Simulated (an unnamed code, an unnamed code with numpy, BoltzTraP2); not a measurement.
# KF: Seebeck coefficient, 900 K against p-type doping, fitted and tested on a withheld row

System: KF, 1 K and 1 F in the cell, space group Pm-3m. Cell as run: a = 3.083, b = 3.083, c = 3.083 Å, angles 90.0, 90.0, 90.0°, 2 atoms. From the study “Band extrema and thermoelectric coefficients of KF”.

Method: DFT LDA, scalar-relativistic, plane waves, PAW (unnamed code). Settings shared by all rows: cutoff 420 eV. Semilocal functionals usually give gaps that are too small, and light masses that are too light along with them.

Boltzmann transport in rigid bands with a constant relaxation time, without phonon drag. Mean of the diagonal.

The table, with one value held back:

```csv
p-type doping (cm⁻³),"Seebeck coefficient, 900 K (μV/K)"
1.000e17,1181.1
1.000e18,982.7
3.000e18,?
1.000e19,784.2
3.000e19,689.6
1.000e20,585.9
3.000e20,491.3
1.000e21,387.9
```

**Question.** What Seebeck coefficient, 900 K should the row at p-type doping = 3.000e18 cm⁻³ hold? Fit a suitable law to the other rows.

**Law.** For a non-degenerate semiconductor the Seebeck coefficient moves by (k/e) ln 10 = 198 μV/K for each decade of carriers, a straight line in log10 n. Only rows with |S| over 200 μV/K (a picked bound, near the onset of degeneracy) and past any maximum of |S| are used. In symbols, S = c0 + c1 log10 n, with Seebeck coefficient, 900 K in μV/K.

**Fit.** Least squares on 7 rows: the means are 19.2791 for log10 n and 728.957 for the value; the sums about the means are Sxx = 11.8636 and Sxy = -2352.99. So c1 = Sxy/Sxx = -198.337 and c0 = 728.957 − c1 × 19.2791 = 4552.72.

```csv
p-type doping (cm⁻³),log10 n,computed,fit,computed − fit
1.000e17,17,1181.1,1180.99,0.11
1.000e18,18,982.7,982.65,0.05
1.000e19,19,784.2,784.32,-0.12
3.000e19,19.477,689.6,689.71,-0.11
1.000e20,20,585.9,585.98,-0.08
3.000e20,20.477,491.3,491.37,-0.07
1.000e21,21,387.9,387.64,0.26
```

The slope is -198 μV/K a decade, 100 % of the non-degenerate 198.

**Prediction.** At p-type doping = 3.000e18 cm⁻³, log10 n = 18.477, so the law predicts 888.05 μV/K. The computed value is 888.0 μV/K, within one unit of its last digit of the prediction. The row lies between fitted rows, so this is an interpolation. The miss is of the size of the rounding of the printed values.

Wall times in the study that this comes from, which may hold more runs than are used here (unnamed code, LDA, KF, 2 atoms, cutoff 420 eV), all on 2 threads of Arm Neoverse V1, shared host:

| run | k-mesh | dense mesh | runs | wall time |
| --- | --- | --- | --- | --- |
| SCF | 6×6×6 | – | 1 | 0.42 s |
| cell relaxation | 8×8×8 | – | 3 | 1.2 to 3.8 s each |
| SCF, dense-mesh levels and bands, from a saved state | 8×8×8 | 22×22×22 | 1 | 3.4 s |
| SCF and states at listed k-points, from a saved state | 8×8×8 | – | 1 | 1.9 s |

[Launcher and loader lines and one remark on files are left out of these logs.]

[Logs are printed without paths, hosts, clocks, repeated set-up lines and the standing remarks that a program may print on its own settings, such as how far it seeks lower states.]

[Hosts, paths, dates, database ids (printed as entryN), source tags and the programs' standing remarks are cut or masked in the printed files.]
